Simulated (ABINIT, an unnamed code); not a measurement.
# AlP (F-43m): the gap against temperature, part 2 of 2

Aim: how phonons shift the band gap of AlP (F-43m), at zero temperature and above.

ABINIT 10.8.3; DFT LDA, scalar-relativistic, plane waves, PseudoDojo norm-conserving pseudopotentials.

So far. Step 13 (Band edges against temperature): At 0 K, on the mass shell, the valence top moves by +39 meV and the conduction bottom by -24 meV; Fan and Debye-Waller terms largely cancel. Step 14 (Electron-phonon self-energy): At 0 K, on the mass shell, the valence top moves by +40 meV and the conduction bottom by -26 meV; Fan and Debye-Waller terms largely cancel. The relaxed cell has a = 5.427 Å (conventional setting).

The database entry behind the starting cell differs from later determinations by our own check (0.1 to 0.3 % short, probably kX units), so it need not match the best structure at ambient conditions.

### 15. Band edges against temperature

On the same mesh the broadening is made smaller; the limit of no broadening needs ever denser meshes.

zpr.abi

```
# electron-phonon self-energy
optdriver 7
eph_task 4
getwfk_filepath "nscfo_WFK"
getddb_filepath "all_DDB"
getdvdb_filepath "all_DVDB"
getpot_filepath "gso_POT"
eph_stern 1
ddb_ngqpt 4 4 4
eph_ngqpt_fine 12 12 12
eph_intmeth 1
zcut 0.02 eV
tmesh 0.0 100.0 7
gw_qprange 0
symsigma 1
eph_np_pqbks 1 2 1 1 1
dipquad 0
quadquad 0
prtphdos 0
ph_nqpath 0

# basis, mesh and filling
ecut 18.0
ngkpt 12 12 12
nshiftk 1
shiftk 0.0 0.0 0.0
istwfk *1
occopt 1
nband 10
nstep 100
diemac 9.0
prtebands 0
prtgsr 0
useylm 1

# cell and atoms
acell 3*1.0 Angstrom
rprim 
    -2.713388379 0.0 2.713388379
    0.0 2.713388379 2.713388379
    -2.713388379 2.713388379 0.0
ntypat 2
znucl 13 15
natom 2
typat 1 2
xred 
    0.0 0.0 0.0
    0.25 0.25 0.25
pp_dirpath "./pseudo"
pseudos "Al.upf, P.upf"
```

Started as:

```bash
$ OMP_NUM_THREADS=1 mpirun -n 2 abinit zpr.abi > zpr.log
```

Read from the output:

- zero-point shift of the gap: -71 meV
- shift of the gap at 300 K: -129 meV

At zero temperature. Terms at the band edges:

```tsv
edge	k (fractions)	Kohn-Sham level (eV)	Fan (meV)	Debye-Waller (meV)	sum (meV)	Z
valence top	0 0 0	4.246	-153	197	44	0.894
conduction bottom	0.5 0.5 0	5.667	-97	71	-27	0.957
```

At 0 K, on the mass shell, the valence top moves by +44 meV and the conduction bottom by -27 meV; Fan and Debye-Waller terms largely cancel.

### 16. The sums compared

A converged shift doesn't depend on mesh or broadening.

On the mass shell; meshes finer than the solved one use interpolated potentials. Shifts by mesh:

```tsv
q mesh of the sum	broadening (eV)	shift at 0 K (meV)	shift at 300 K (meV)
4x4x4	0.1	-63	-105
6x6x6	0.1	-63	-111
12x12x12	0.1	-66	-118
12x12x12	0.02	-71	-129
```

### 17. A second program

A second program on the same cell, potentials, cutoff and meshes tests the implementation of the phonon response, not its convergence. Its field response is summed in its own way.

This step: DFT LDA, scalar-relativistic, plane waves, PseudoDojo norm-conserving pseudopotentials (unnamed code).

input.yaml

```yaml
crystal:
  lattice:
    - [-2.7133883791, 0.0, 2.7133883791]
    - [0.0, 2.7133883791, 2.7133883791]
    - [-2.7133883791, 2.7133883791, 0.0]
  atoms:
    - { symbol: Al, position: [0.0, 0.0, 0.0] }
    - { symbol: P, position: [0.25, 0.25, 0.25] }
kpoints:
  mp_grid: { grid: [8, 8, 8] }
hamiltonian:
  xc: lda
  pseudopotentials: { kind: nc, accuracy: standard }
scf:
  occupations: { method: fixed }
output:
  eigenvalues: true
basis:
  ecutwfc: 489.805
phonons:
  method: dfpt
  dielectric: true
  rigid_motions: translations
  qmesh: [4, 4, 4]
  temperatures: { t_max: 1000, t_step: 50 }
  qpath:
    path:
      - [[0.0, 0.0, 0.0], [0.0, 0.5, 0.5], [0.0, 0.625, 0.375]]
      - [[-0.375, 0.375, 0.0], [0.0, 0.0, 0.0], [0.0, 0.5, 0.0], [-0.25, 0.5, 0.25], [0.0, 0.5, 0.5]]
    npoints: 10
```

Started as:

```bash
$ dft run input.yaml --threads 2 --pin off --max-ram 4096MiB --backend cpu --events-out ev --progress --plain --runs-dir out
```

Run time: 1.9 min. Hardware: 2 threads; peak memory 0.74 GiB; 3.8 min of CPU time.

This step gave:

* sum-rule residual before enforcement: 4.90e-5 eV/Å²
* miss of the charge sum rule: 1.15e-4 e
* estimated error of the dielectric tensor: 0.02245
* estimated error of the Born charges: 0.007504 e
* mean frequency: 303.7 cm⁻¹
* Debye temperature (second moment): 615 K
* logarithmic mean frequency: 267.6 cm⁻¹
* mean high-frequency dielectric constant: 8.307
* largest Born charge in size (third of the trace): 2.203 e
* mean static dielectric constant: 10.44
* highest mode moved by the LO-TO term: 494.3 cm⁻¹
* zero-point energy per atom: 56.49 meV

Transverse modes. Infrared lines, with heights relative to the strongest:

```tsv
position (cm⁻¹)	label	IR intensity ((D/Å)²/amu), degenerate modes summed, relative
441	T2	100
```

The log warns that the force constants on this k mesh are to be taken as unconverged.

### 18. The two compared: ABINIT PseudoDojo and the unnamed code, PseudoDojo

Worked out from the results:

```yaml
root_mean_square_difference: 0 cm⁻¹
largest_difference: 0.01 cm⁻¹
root_mean_square_difference_on_the_path: 0.1 cm⁻¹
largest_difference_on_the_path: 0.7 cm⁻¹
```

The two runs side by side. Further quantities:

```tsv
quantity	ABINIT PseudoDojo	unnamed code, PseudoDojo
mean ε∞	8.557	8.307
largest Born charge in size (e; the first before, the second after the charge sum rule)	2.245	2.203
```

The interpolated bands of the two lie on top of each other.

At the solved wavevectors the largest difference (acoustic modes at Γ apart) is 0.002 % of the highest mode; ε∞ differs by 3.0 %.

### 19. Outcome

- space group after relaxation: F-43m
- volume per atom: 20.0 Å³
- highest optical zone-centre mode (no LO-TO term): 441.0 cm⁻¹
- highest mode moved by the LO-TO term (probably not converged in the k mesh): 493.6 cm⁻¹
- mean high-frequency dielectric constant (probably not converged in the k mesh): 8.56
- largest Born charge in size (third of the trace) (probably not converged in the k mesh): 2.25 e
- mean static dielectric constant (probably not converged in the k mesh): 10.7
- q mesh: 4×4×4
- lowest mode on the q mesh (acoustic ones at the zone centre apart): 84.2 cm⁻¹
- zero-point energy per atom: 56.5 meV
- heat capacity at 300 K: 20.5 J/(mol atoms K)
- vibrational entropy at 300 K: 21.1 J/(mol atoms K)
- Kohn-Sham gap on the mesh: 1.42 eV
- zero-point shift of the gap: -71 meV
- shift of the gap at 300 K: -129 meV
- imaginary modes on the q mesh: none
- largest difference from the unnamed code, PseudoDojo: 0.01 cm⁻¹

What this shows: Electron-phonon coupling alone, on the mass shell and without the expansion of the lattice, changes the 1.42 eV Kohn-Sham gap of AlP (F-43m) by -71 meV at 0 K and by -129 meV at 300 K, in the last sum; the other sums gave -63, -63 and -66 meV at 0 K. At the LDA level the optical modes of AlP (F-43m) at the zone centre (no LO-TO term) lie at 441 cm⁻¹. Along the directions run, the highest mode that the macroscopic field moves lies at 494 cm⁻¹. Lattice motion raises the mean dielectric constant from 8.557 to 10.72. The Born charges miss their sum rule by 0.051 e, a sign that the k mesh or the cutoff is short for the field response. ε∞, the Born charges and what follows from them are probably not converged in the k mesh. The Lyddane-Sachs-Teller relation holds: (ωLO/ωTO)² is 1.25 and ε₀/ε∞ is 1.25. ABINIT PseudoDojo and the unnamed code, PseudoDojo agree to 0.01 cm⁻¹ (0.002 % of the highest mode compared) on all solved modes but the acoustic ones at Γ, without the LO-TO term. These are harmonic frequencies at zero temperature: anharmonic shifts and linewidths and thermal expansion are left out. The unnamed code warns that the cutoff lies 25 % under the one recommended for these files; agreement at one cutoff is not convergence. The unnamed code's log warns that force constants on this k mesh are to be taken as unconverged, an error that the frequencies of both programs share.

[Host names and launcher messages were left out of these logs when they were recorded.]

[Logs are printed without paths, hosts, clocks, repeated set-up lines and the standing remarks that a program may print on its own settings, such as how far it seeks lower states.]

[Hosts, paths, dates, database ids (printed as entryN), source tags and the programs' standing remarks are cut or masked in the printed files.]
